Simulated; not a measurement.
# V_O (site 2) (−1) in a 120-atom cell of Ga2O3 (C2/m)

Aim: the structure, spin and electronic states of V_O (site 2) in Ga2O3 (C2/m) with charge −1. The model is a cell of 120 host atoms with 1 O taken out.

Program: an electronic-structure code. Level of theory: plane-wave PAW DFT, r2SCAN; relaxation and single points of a defect supercell at fixed charge in a uniform background. Results are calculated unless marked as measured.

In doubt: warnings of the run leave room for a lower electronic state (step 2), so energies may not be the lowest and differences between runs may mislead.

## Step 1: Set-up

The cell holds 119 atoms: 48 Ga and 71 O. Its edges and angles: a = 12.253 Å, b = 9.117 Å, c = 11.616 Å, α = 90.0°, β = 103.8°, γ = 90.0°. It derives from Ga2O3 (space group C2/m). Nearest the centre at fractional (0.504, 0.667, 0.372): Ga48 at 1.84 Å, Ga88 at 1.84 Å, Ga81 at 1.94 Å, O90 at 2.81 Å, O59 at 2.85 Å, O98 at 2.85 Å, O53 at 2.89 Å, O92 at 2.89 Å. The cell carries charge −1.

Screening for the image-charge correction: ε∞ = (4.07, 4.18, 4.18), ε0 = principal values (10.78, 10.83, 13.86), computed on the host (DFPT, PBEsol, on the r2SCAN cell), and a cell off the functional's own equilibrium shifts the ionic part.

The cell's shortest repeat is 9.1 Å.

The run is spin-polarised, with the moment locked to 1 μB.

## Step 2: Relaxation, r2SCAN

Random displacements of about 0.05 Å break the site symmetry at the start, so that the relaxation can reach a distorted minimum if there is one. Forces are taken at one point at (¼, ¼, ¼). The cell holds 1 electron more than the neutral one, with a uniform background that keeps it neutral on the whole. The electron count is odd, so at least one spin is unpaired; this run locks the moment at 1 μB.

qm1_M1.relax/input.yaml reads:

```yaml
crystal:
  lattice:
    - [12.25319083, 0.0, -0.00523009]
    - [0.0, 3.03896096, 0.0]
    - [-1.38346229, 0.0, 5.64095242]
  atoms:
    - { symbol: Ga, position: [0.34129147, 0.0, 0.68554557] }
    - { symbol: Ga, position: [0.84129147, 0.5, 0.68554557] }
    - { symbol: Ga, position: [0.15870853, 0.5, 0.31445443] }
    - { symbol: Ga, position: [0.65870853, 0.0, 0.31445443] }
    - { symbol: Ga, position: [0.4094761, 0.5, 0.2051927] }
    - { symbol: Ga, position: [0.9094761, 0.0, 0.2051927] }
    - { symbol: Ga, position: [0.0905239, 0.0, 0.7948073] }
    - { symbol: Ga, position: [0.5905239, 0.5, 0.7948073] }
    - { symbol: O, position: [0.003746, 0.5, 0.74380369] }
    - { symbol: O, position: [0.503746, 0.0, 0.74380369] }
    - { symbol: O, position: [0.496254, 0.0, 0.25619631] }
    - { symbol: O, position: [0.996254, 0.5, 0.25619631] }
    - { symbol: O, position: [0.32666853, 0.5, 0.43647625] }
    - { symbol: O, position: [0.82666853, 0.0, 0.43647625] }
    - { symbol: O, position: [0.17333147, 0.0, 0.56352375] }
    - { symbol: O, position: [0.67333147, 0.5, 0.56352375] }
    - { symbol: O, position: [0.16419004, 0.0, 0.10911846] }
    - { symbol: O, position: [0.66419004, 0.5, 0.10911846] }
    - { symbol: O, position: [0.33580996, 0.5, 0.89088154] }
    - { symbol: O, position: [0.83580996, 0.0, 0.89088154] }
  supercell: [1, 3, 2]
  defects: [{ vacancy: 89 }]
total_charge: -1
basis:
  ecutwfc: 500
  xc_grid: 2
hamiltonian:
  xc: r2scan
  pseudopotentials: { kind: paw, paw: { folder: soft_1 } }
kpoints:
  mp_grid: { grid: [1, 1, 1], shift: [0.25, 0.25, 0.25] }
magnetization:
  spin_polarized: true
  initial_magnetization: 1
  spin_locking: { lock_magnetization: hard }
scf:
  occupations: { method: fixed }
  max_iter: 60
output:
  forces: true
  charged_corrections:
    epsilon: [4.07, 4.18, 4.18]
    static_epsilon: [[11.02, 0.0, -0.83], [0.0, 10.83, 0.0], [-0.83, 0.0, 13.62]]
relax:
  f_tol: 0.02
  max_steps: 80
  random_displacement: { amplitude: 0.05, seed: 5800 }
checkpoint:
  write: "../qm1_M1.relax.run"
  compress: false
  write_wavefunctions: true
  write_every: 100000
```

The run is started by

```bash
> dft run input.yaml --threads 32 --pin off --max-ram 56524MiB --backend cuda --events-out ev --progress --plain --runs-dir out --max-vram 78GiB
```

Numbers of over 12 decimals in the logs are rounded to 6 here.

Output:

```text
[... repeated set-up lines and file paths are left out, and long positions are rounded to six places ...]
Warning: This run holds its total moment fixed (magnetization.spin_locking.lock_magnetization: hard) and mixes its density by anderson or broyden (scf.mixing.algorithm, typed or taken by auto). [...]
Engine: dft, aarch64-unknown-linux-gnu
Pseudopotentials: kind: paw
Pseudopotential: Ga, paw, valence charge 13, recommended cutoff 500 eV (meta_gga), soft_1/Ga.paw
Pseudopotential: O, paw, valence charge 6, recommended cutoff 500 eV (meta_gga), soft_1/O.paw
Functional definition: r2SCAN
  parameter k0 = 0.174
  parameter k1 = 0.065
  parameter a1 = 4.9479
  exchange = r2scan_x(k0 = k0, k1 = k1, a1 = a1)
  correlation = r2scan_c
[...]
Crystal: 119 atoms, lattice volume = 1260.180 Å³
Basis set: ecut = 500 eV, 32007 PW (Γ), exchange–correlation on 180×144×180 points (8 copies of the dense FFT grid, shifted against one another)
Bands: 645, of which v1, the nominal top of the filled ones, is band 526 counted from 1 (525 counted from 0)
Symmetry: 1 space group operations
k-points: 1
Non-local potential: Ga, projectors of the file, l = 0: 2, l = 1: 2, l = 2: 3, l = 3: 1
Non-local potential: O, projectors of the file, l = 0: 2, l = 1: 2, l = 2: 1
PAW form: soft (Blöchl's): semilocal exchange-correlation on the pseudo side does not see the compensation charge
PAW frozen core: Ga, regenerated for the run's functional (the file was generated under x = pbe(κ = 0.804, μ = 0.219515), c = pbe(β = 0.066725))
PAW frozen core: O, regenerated for the run's functional (the file was generated under x = pbe(κ = 0.804, μ = 0.219515), c = pbe(β = 0.066725))
PAW one-centre angular grid: Ga, 590 points (default); XC on 160 Gauss nodes
PAW one-centre angular grid: O, 302 points (default); XC on 160 Gauss nodes
Initial density: superposition of atomic densities (chi_scale 0.1, normalization cell, long waves kept (reshape's long-wave potential 0.36 eV rms))
Starting moments: Σ|m| = 1 μB on 119 of 119 sites
Initial wavefunctions: pseudopotential atomic-orbital guess
[...]
Functional: x = r2scan, c = r2scan; τ floored in thin density (d = 2e-4 eV/Å³)
SCF iter   1: F=—  HF=-222370.815414 eV  |F-HF|=—  |Δ(HF+E_count)|=         —  Δρ=6.40e-2 (↑6.22e-2 ↓6.40e-2)  dr2=9.87e1  dr2_τ=1.92e0  dr2_m=1.91e-2  M=1.000 μB ∫|m|=1.067 μB  β_m=1.20  ethr=3.10e-3  ⟨swp⟩=4.0  Hψ=3416  notcnv=0  defer=230
preconditioner: auto → Resta (q_TF=auto, 2.647 Å⁻¹)  ε∞=3.9  [insulator: Δε(μ)=0.249 eV  Ē_g=19.833 eV  n_scr=386 (ndim 8)  ℏωp=33.9 eV  f_vac=0.000  ε∞_Penn≈3.9]
spin=Collinear: Resta preconditioning applied to the charge; magnetization (m = ρ↑ − ρ↓) channel mixes plain (no charge-response kernel on spin).
SCF iter   2: F=—  HF=-222357.431505 eV  |F-HF|=—  |Δ(HF+E_count)|=    1.34e1  Δρ=4.26e-2 (↑4.26e-2 ↓4.24e-2)  dr2=4.43e1  dr2_τ=1.60e-1  dr2_m=9.02e-4  M=1.000 μB ∫|m|=1.143 μB  β_m=1.20  ethr=3.10e-3  ⟨swp⟩=2.5  Hψ=2383  notcnv=0  defer=230  κ⁻¹=1.0e0(r=1)
[...]
SCF iter  12: F=-222349.089760 eV  HF=-222349.089760 eV  |F-HF|=2.14e-7  |Δ(HF+E_count)|=   3.49e-6  Δρ=7.75e-6 (↑7.75e-6 ↓7.45e-6)  dr2=1.93e-6  dr2_τ=2.49e-8  dr2_m=2.34e-8  M=1.000 μB ∫|m|=1.154 μB  ethr=9.51e-10  ⟨swp⟩=3.0  Hψ=3258  notcnv=0
SCF 1 converged in 12 iterations: F = -222349.089760 eV  dr2 = 1.93e-6
  greatest PAW one-centre occupation: 0.997 electrons in one spin orbital (limit 2), on the Ga atom at site 99 (counted from 0), in its partial waves of l = 2
relax step   1: F+E_penalty+E_count = -222349.08976036 eV  Δ(F+E_penalty+E_count) = +0.000e0 eV  max|allowed force component| = 2.817e0 eV/Å  Δτ_max = 0.0000 Å  (12 SCF iters, dr2 threshold 1.00e-5 eV, accepted)
[... the SCF cycles and remarks between the steps are left out from here to the last step ...]
relax step   2: F+E_penalty+E_count = -222351.40802971 eV  Δ(F+E_penalty+E_count) = -2.318e0 eV  max|allowed force component| = 1.309e0 eV/Å  Δτ_max = 0.1964 Å  (7 SCF iters, dr2 threshold 1.00e-4 eV, accepted)
relax step   3: F+E_penalty+E_count = -222352.40244333 eV  Δ(F+E_penalty+E_count) = -9.944e-1 eV  max|allowed force component| = 5.983e-1 eV/Å  Δτ_max = 0.1389 Å  (10 SCF iters, dr2 threshold 1.00e-4 eV, accepted)
relax step   4: F+E_penalty+E_count = -222352.49332770 eV  Δ(F+E_penalty+E_count) = -9.088e-2 eV  max|allowed force component| = 2.118e-1 eV/Å  Δτ_max = 0.0351 Å  (7 SCF iters, dr2 threshold 7.48e-5 eV, accepted)
relax step   5: F+E_penalty+E_count = -222352.51956731 eV  Δ(F+E_penalty+E_count) = -2.624e-2 eV  max|allowed force component| = 9.109e-2 eV/Å  Δτ_max = 0.0384 Å  (9 SCF iters, dr2 threshold 5.62e-6 eV, accepted)
relax step   6: F+E_penalty+E_count = -222352.52104714 eV  Δ(F+E_penalty+E_count) = -1.480e-3 eV  max|allowed force component| = 8.166e-2 eV/Å  Δτ_max = 0.0250 Å  (8 SCF iters, dr2 threshold 1.04e-6 eV, accepted)
relax step   7: F+E_penalty+E_count = -222352.52361438 eV  Δ(F+E_penalty+E_count) = -2.567e-3 eV  max|allowed force component| = 1.463e-2 eV/Å  Δτ_max = 0.0122 Å  (7 SCF iters, dr2 threshold 1.23e-6 eV, accepted)
[...]
relax step   8: F+E_penalty+E_count = -222352.52361455 eV  Δ(F+E_penalty+E_count) = -1.724e-7 eV  max|allowed force component| = 1.475e-2 eV/Å  Δτ_max = 0.0000 Å  (3 SCF iters, accepted)
[...]
SCF converged after 2 iterations
[...]
- { symbol: Ga, position: [0.840754, 0.500036, 0.843113] }
    - { symbol: Ga, position: [0.158672, 0.500186, 0.657116] }
    - { symbol: Ga, position: [0.658277, 0.334570, 0.654371] }
    - { symbol: Ga, position: [0.410497, 0.500499, 0.604114] }
    - { symbol: Ga, position: [0.909577, 0.333411, 0.602577] }
    - { symbol: Ga, position: [0.090560, 0.333205, 0.897321] }
    - { symbol: Ga, position: [0.590713, 0.500123, 0.897595] }
    - { symbol: O, position: [0.003478, 0.499872, 0.872437] }
    - { symbol: O, position: [0.503417, 0.333591, 0.872068] }
    - { symbol: O, position: [0.496085, 0.333697, 0.628974] }
    - { symbol: O, position: [0.996453, 0.500242, 0.628061] }
    - { symbol: O, position: [0.326713, 0.500804, 0.718444] }
    - { symbol: O, position: [0.826165, 0.333748, 0.717616] }
    - { symbol: O, position: [0.173383, 0.334024, 0.781399] }
    - { symbol: O, position: [0.673308, 0.500484, 0.781981] }
    - { symbol: O, position: [0.165401, 0.333940, 0.554051] }
    - { symbol: O, position: [0.662344, 0.501699, 0.553808] }
    - { symbol: O, position: [0.335566, 0.500950, 0.945751] }
    - { symbol: O, position: [0.834979, 0.333199, 0.945341] }
    - { symbol: Ga, position: [0.329647, 0.666555, 0.340199] }
    - { symbol: Ga, position: [0.838590, 0.834500, 0.343435] }
    - { symbol: Ga, position: [0.156788, 0.834671, 0.156183] }
    - { symbol: Ga, position: [0.659657, 0.666867, 0.158547] }
    - { symbol: Ga, position: [0.409251, 0.833179, 0.102591] }
    - { symbol: Ga, position: [0.908851, 0.666808, 0.103023] }
    - { symbol: Ga, position: [0.085338, 0.666932, 0.398211] }
    - { symbol: Ga, position: [0.584096, 0.808102, 0.396235] }
    - { symbol: O, position: [0.001629, 0.835220, 0.371791] }
    - { symbol: O, position: [0.496298, 0.666906, 0.134642] }
    - { symbol: O, position: [0.995288, 0.834276, 0.127905] }
    - { symbol: O, position: [0.327106, 0.829574, 0.219636] }
    - { symbol: O, position: [0.826957, 0.666788, 0.218929] }
    - { symbol: O, position: [0.168399, 0.667023, 0.281693] }
    - { symbol: O, position: [0.672485, 0.833543, 0.281323] }
    - { symbol: O, position: [0.163361, 0.666825, 0.055114] }
    - { symbol: O, position: [0.663235, 0.833241, 0.054893] }
    - { symbol: O, position: [0.340602, 0.830029, 0.445164] }
    - { symbol: O, position: [0.836122, 0.667102, 0.446071] }
    - { symbol: Ga, position: [0.340973, 0.666980, 0.842751] }
    - { symbol: Ga, position: [0.840714, 0.833916, 0.843244] }
    - { symbol: Ga, position: [0.158662, 0.833626, 0.657102] }
    - { symbol: Ga, position: [0.660145, 0.666950, 0.657573] }
    - { symbol: Ga, position: [0.410591, 0.833192, 0.604076] }
    - { symbol: Ga, position: [0.909365, 0.666992, 0.603136] }
    - { symbol: Ga, position: [0.090091, 0.666928, 0.897287] }
    - { symbol: Ga, position: [0.590719, 0.833795, 0.897672] }
    - { symbol: O, position: [0.003433, 0.833968, 0.872450] }
    - { symbol: O, position: [0.503446, 0.666969, 0.872579] }
    - { symbol: O, position: [0.496991, 0.666831, 0.627653] }
    - { symbol: O, position: [0.996457, 0.833684, 0.628074] }
    - { symbol: O, position: [0.326707, 0.833023, 0.718324] }
    - { symbol: O, position: [0.827518, 0.666801, 0.719316] }
    - { symbol: O, position: [0.173067, 0.667011, 0.781529] }
    - { symbol: O, position: [0.673372, 0.833387, 0.782184] }
    - { symbol: O, position: [0.164117, 0.666903, 0.553833] }
    - { symbol: O, position: [0.663022, 0.832619, 0.554403] }
    - { symbol: O, position: [0.335513, 0.833108, 0.945692] }
    - { symbol: O, position: [0.835476, 0.666906, 0.945856] }
```

It took 17 s on 1 × NVIDIA GB200 with 32 threads of Arm Neoverse V2, shared host; peak memory 4 GiB; 56 s of CPU time.

Relaxation path:

```csv
step,energy less that of the first step (eV),largest force component (eV/Å)
1,0.0000,2.8168
2,-2.3183,1.3092
3,-3.3127,0.5983
4,-3.4036,0.2118
5,-3.4298,0.0911
6,-3.4313,0.0817
7,-3.4339,0.0146
8,-3.4339,0.0147
```

The atoms that moved most (Å, from the sites as typed, ahead of the random displacement, the mean shift of all atoms taken out):

```csv
atom,dx,dy,dz,length
Ga48,-0.088,0.243,-0.021,0.259
Ga88,-0.071,-0.232,-0.014,0.243
Ga81,-0.131,-0.003,-0.030,0.134
O10,0.039,-0.079,0.003,0.088
O50,0.035,0.079,0.001,0.087
O90,-0.013,0.000,0.073,0.074
O98,0.064,-0.033,-0.004,0.072
O59,0.057,0.028,-0.002,0.064
```

The largest force component ends at 0.0147 eV/Å, within the tolerance of 0.02 eV/Å. The energy fell by 3.43 eV, counted from the randomly displaced start.

The atoms nearest to the centre after the run:

```csv
atom,distance (Å)
Ga48,1.583
Ga88,1.606
Ga81,2.076
O90,2.736
O98,2.784
O59,2.790
O92,2.862
O53,2.865
O78,2.923
```

## Step 3: Levels and charges at this geometry

Defect states can disperse in a cell of this size, so the energy is taken again at a 2×2×2 shifted mesh, on the relaxed structure. This run also reports how far each state near the gap is spread, and the spin density at the nuclei.

The sampling is now a 2×2×2 shifted mesh.

qm1_M1.point/input.yaml reads:

```yaml
crystal:
  checkpoint: "../qm1_M1.relax.run"
  host: checkpoint
total_charge: -1
basis:
  ecutwfc: 500
  xc_grid: 2
hamiltonian:
  xc: r2scan
  pseudopotentials: { kind: paw, paw: { folder: soft_1 } }
kpoints:
  mp_grid: { grid: [2, 2, 2], shift: [0.5, 0.5, 0.5] }
magnetization:
  spin_polarized: true
  initial_magnetization: 1
  spin_locking: { lock_magnetization: hard }
scf:
  occupations: { method: fermi_dirac, width: 0.01 }
  max_iter: 60
output:
  forces: true
  eigenvalues: true
  charged_corrections:
    epsilon: [4.07, 4.18, 4.18]
    static_epsilon: [[11.02, 0.0, -0.83], [0.0, 10.83, 0.0], [-0.83, 0.0, 13.62]]
    defect_position: [0.503746, 0.666667, 0.371902]
  eigenstates: { localisation: true }
  populations: true
  efg: {}
  band_densities: [{ bands: [v1, v1] }, { bands: [c1, c1] }]
  write_density: true
  write_potential: true
  volumetric_format: npy
  elf: true
checkpoint:
  read: "../qm1_M1.relax.run"
  write: "../qm1_M1.point.run"
  compress: false
  write_wavefunctions: false
  write_every: 100000
```

Output:

```text
[...]
crystal.checkpoint: the structure is that of <dir>, a `relax` run, at its step 8: its result, under r2scan at a charge of -1 e; 119 atoms read, 0 with a starting moment; crystal.structure_sha256 for t [...]
[...]
Crystal: 119 atoms, lattice volume = 1260.180 Å³
Basis set: ecut = 500 eV, 32007 PW (Γ), exchange–correlation on 180×144×180 points (8 copies of the dense FFT grid, shifted against one another)
Bands: 645, of which v1, the nominal top of the filled ones, is band 526 counted from 1 (525 counted from 0)
[...]
k-points: 4 of 8 (time reversal used)
[...]
SCF iter   1: F=—  HF=-222352.572762 eV  |F-HF|=—  |Δ(HF+E_count)|=         —  Δρ=3.20e-4 (↑3.20e-4 ↓3.47e-5)  dr2=1.46e-3  dr2_τ=1.26e-5  dr2_m=3.38e-4  M=1.000 μB ∫|m|=1.144 μB  β_m=1.20  ethr=1.67e [...]
[...]
SCF 1 converged in 8 iterations: F = -222352.576677 eV  dr2 = 6.89e-8
[...]
SCF converged after 8 iterations
[...]
--- Löwdin populations: 119 sites ---
[...]
spilling = 0.002686 (of n_electrons = 1051.000000)
--- Band densities, each state counted as filled ---
[...]
```

Wall time 18 s (1 × NVIDIA GB200 with 32 threads); peak memory 5.2 GiB; 4.6 min of CPU time.

Under r2SCAN at a 2×2×2 shifted mesh the largest force component on this structure is 0.05 eV/Å.

From eigenstates.tsv, first k-point; energies on the run's zero. The participation number counts the atoms that a state is spread over, of 119; bands count from 0.

```csv
spin,band,energy (eV),occupation,participation,largest share on,share
down,519,7.472,1.00,40.0,O117,0.05
down,520,7.484,1.00,28.7,O9,0.08
down,521,7.517,1.00,12.3,O50,0.15
down,522,7.553,1.00,31.2,O31,0.07
down,523,7.580,1.00,26.0,O10,0.11
down,524,8.421,1.00,9.0,Ga48,0.21
down,525,11.543,0.00,109.7,Ga81,0.02
down,526,12.221,0.00,62.2,Ga81,0.08
down,527,12.460,0.00,70.8,Ga88,0.05
down,528,12.760,0.00,21.4,Ga81,0.14
down,529,12.954,0.00,40.1,Ga48,0.09
up,520,7.473,1.00,28.9,O9,0.08
up,521,7.507,1.00,12.2,O50,0.16
up,522,7.543,1.00,31.7,O31,0.07
up,523,7.570,1.00,25.0,O10,0.11
up,524,8.389,1.00,9.1,Ga48,0.21
up,525,11.505,1.00,108.9,Ga81,0.02
up,526,12.183,0.00,58.9,Ga81,0.08
up,527,12.429,0.00,72.7,Ga88,0.05
up,528,12.714,0.00,21.3,Ga81,0.14
up,529,12.920,0.00,40.3,Ga48,0.09
up,530,13.269,0.00,83.5,Ga88,0.03
```

The atoms' spheres hold 0.48 of the 1 μB, none over 0.01 μB.

Contact couplings A = (2/3) μ0 ge μB gN μN ρs / (2S h), for each element's most abundant magnetic isotope:

```csv
atom,isotope,distance from the centre (Å),contact spin density (e/Å³),A (MHz)
Ga81,69Ga,2.08,1.99,316.8
Ga43,69Ga,4.65,1.47,234.7
Ga3,69Ga,6.30,1.46,232.4
Ga83,69Ga,4.65,1.46,232.0
Ga23,69Ga,7.50,1.29,206.1
Ga102,69Ga,6.15,1.25,198.7
Ga67,69Ga,7.21,1.25,198.6
Ga63,69Ga,6.15,1.25,198.5
Ga27,69Ga,7.21,1.25,198.5
Ga106,69Ga,6.54,1.21,193.5
```

From the caveats of place-levels on the r2SCAN run of this state at a 2×2×2 shifted mesh, each cut to its opening words:

- charge −1 (1 μB): it parts from the run at its places by a charge that spreads by about 4.3 Å along one vector (1.6 Å or more is wide), by its potential at epsilon [4.07, 4.18, [...]
- charge −1 (1 μB): a band-filling correction moves a carrier to the host's band edge, which changes its energy by -0.910 eV
- charge −1 (1 μB): its moments are held at its close (magnetization.spin_locking), by a field of 0.044 eV a Bohr magneton, and its energy and levels are of the state that this [...]
- charge −1 (1 μB): flagged: stability check not made

## Step 4: Summary of results

| Item | Value |
| --- | --- |
| charge | −1 |
| total moment | 1.00 μB, locked in the input |
| energy gained in the first finished relaxation of this state as set up | 3.43 eV, from the randomly displaced start |
| largest displacement from the ideal sites | 0.26 Å |
| atoms nearest to the centre | Ga 1.58, Ga 1.61, Ga 2.08, O 2.74, O 2.78, O 2.79 Å |
| states at the filling edge | highest filled above lowest empty |

**Reading.** At charge −1 the cell relaxes by 3.43 eV from its start (a figure that depends in part on that start) in its first finished relaxation; after the last one (r2SCAN) atoms stand up to 0.26 Å from the ideal sites. place-levels (r2SCAN) holds charge −1 at 1 μB, and puts (0/−1) at 3.05 eV (with band filling) above the valence top, with a gap of 3.04 eV. The energy fell by 3.434 eV from the randomly displaced start; against the sites as typed, Ga48 ends farthest off, by 0.26 Å, once the mean shift is taken out. Against a neutral run at the same places, place-levels reads the difference in charge as wide (4.26 Å where it is widest against the cell, wide from 1.58 Å); the carrier so read can be that of either run. Under r2SCAN at a 2×2×2 shifted mesh, the highest filled level lies above the lowest empty one, over k-points or spin channels, under a smearing of 0.01 eV. Under r2SCAN at a 2×2×2 shifted mesh, the place-levels run that reads this state adds a band-filling term of -0.91 eV, which it does where it finds carriers beyond a band edge of the host. Under r2SCAN the spin or a carrier reads as spread out; as far as it is, those hyperfine couplings shrink as the cell grows and aren't those of a centre alone. What this leaves open: r2SCAN makes the gap too small and tends to spread out bound carriers.

[Logs are printed without paths, hosts, clocks, repeated set-up lines and the standing remarks that a program may print on its own settings, such as how far it seeks lower states.]

[Hosts, paths, dates, database ids (printed as entryN), source tags and the programs' standing remarks are cut or masked in the printed files.]

[A defect's name tells the site on which it was built; relaxed atoms can leave that site.]

[For some hosts the program warned that the k-mesh of the response run may be too coarse for force constants and the static dielectric constant; such warnings are not shown here.]
